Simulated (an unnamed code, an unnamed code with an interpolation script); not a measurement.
Planning a run of the unnamed code on AcBr3 (P6_3/m). The input:

```yaml
crystal:
  lattice:
    - [8.07, 0.0, 0.0]
    - [-4.035, 6.9888250085, 0.0]
    - [0.0, 0.0, 4.69]
  atoms:
    - { symbol: Ac, position: [0.3333333333, 0.6666666667, 0.25] }
    - { symbol: Ac, position: [0.6666666667, 0.3333333333, 0.75] }
    - { symbol: Br, position: [0.375, 0.292, 0.25] }
    - { symbol: Br, position: [0.083, 0.375, 0.75] }
    - { symbol: Br, position: [0.708, 0.083, 0.25] }
    - { symbol: Br, position: [0.625, 0.708, 0.75] }
    - { symbol: Br, position: [0.917, 0.625, 0.25] }
    - { symbol: Br, position: [0.292, 0.917, 0.75] }
kpoints:
  mp_grid: { grid: [3, 3, 4] }
  band_path:
    path:
      - [[0.0, 0.0, 0.0], [0.5, 0.0, 0.0], [0.33333333, 0.33333333, 0.0], [0.0, 0.0, 0.0], [0.0, 0.0, 0.5], [0.5, 0.0, 0.5], [0.33333333, 0.33333333, 0.5], [0.0, 0.0, 0.5]]
      - [[0.5, 0.0, 0.5], [0.5, 0.0, 0.0]]
      - [[0.33333333, 0.33333333, 0.5], [0.33333333, 0.33333333, 0.0]]
    npoints: 10
hamiltonian:
  xc: lda
  pseudopotentials: { kind: paw, paw: { Br: "soft_1/Br.paw" }, xc_functional: pbe }
scf:
  occupations: { method: fermi_dirac, width: 0.02 }
  n_extra_bands: 140
output:
  eigenvalues: true
  fatbands: true
  write_density: true
  write_potential: true
  elf: true
  volumetric_format: npy
```

The database entry behind the starting cell is an old determination (1948), so it need not match the best structure at ambient conditions.

```sh
dft run input.yaml --threads 8 --pin off --max-ram 18432MiB --backend cpu --events-out ev --progress --plain --runs-dir out
```

**Question.** How long will it take on 8 threads of Arm Neoverse V1, shared host, and how much memory?

It took 96 s; on shared hardware allow 48 s to 3.2 min. Peak host memory was 5.1 GiB. The sizes that set the cost: 8635 plane waves a state, 9 irreducible k points and 8 SCF cycles.

[Paths, hosts, dates, memory and timing lines, banners, echoed tables and standing remarks are left out of the program output.]

[Logs are printed without paths, hosts, clocks, repeated set-up lines and the standing remarks that a program may print on its own settings, such as how far it seeks lower states.]

[Runs of the session that timed out or met a known fault of the program may be left out.]

[Hosts, paths, dates, database ids (printed as entryN), source tags and the programs' standing remarks are cut or masked in the printed files.]
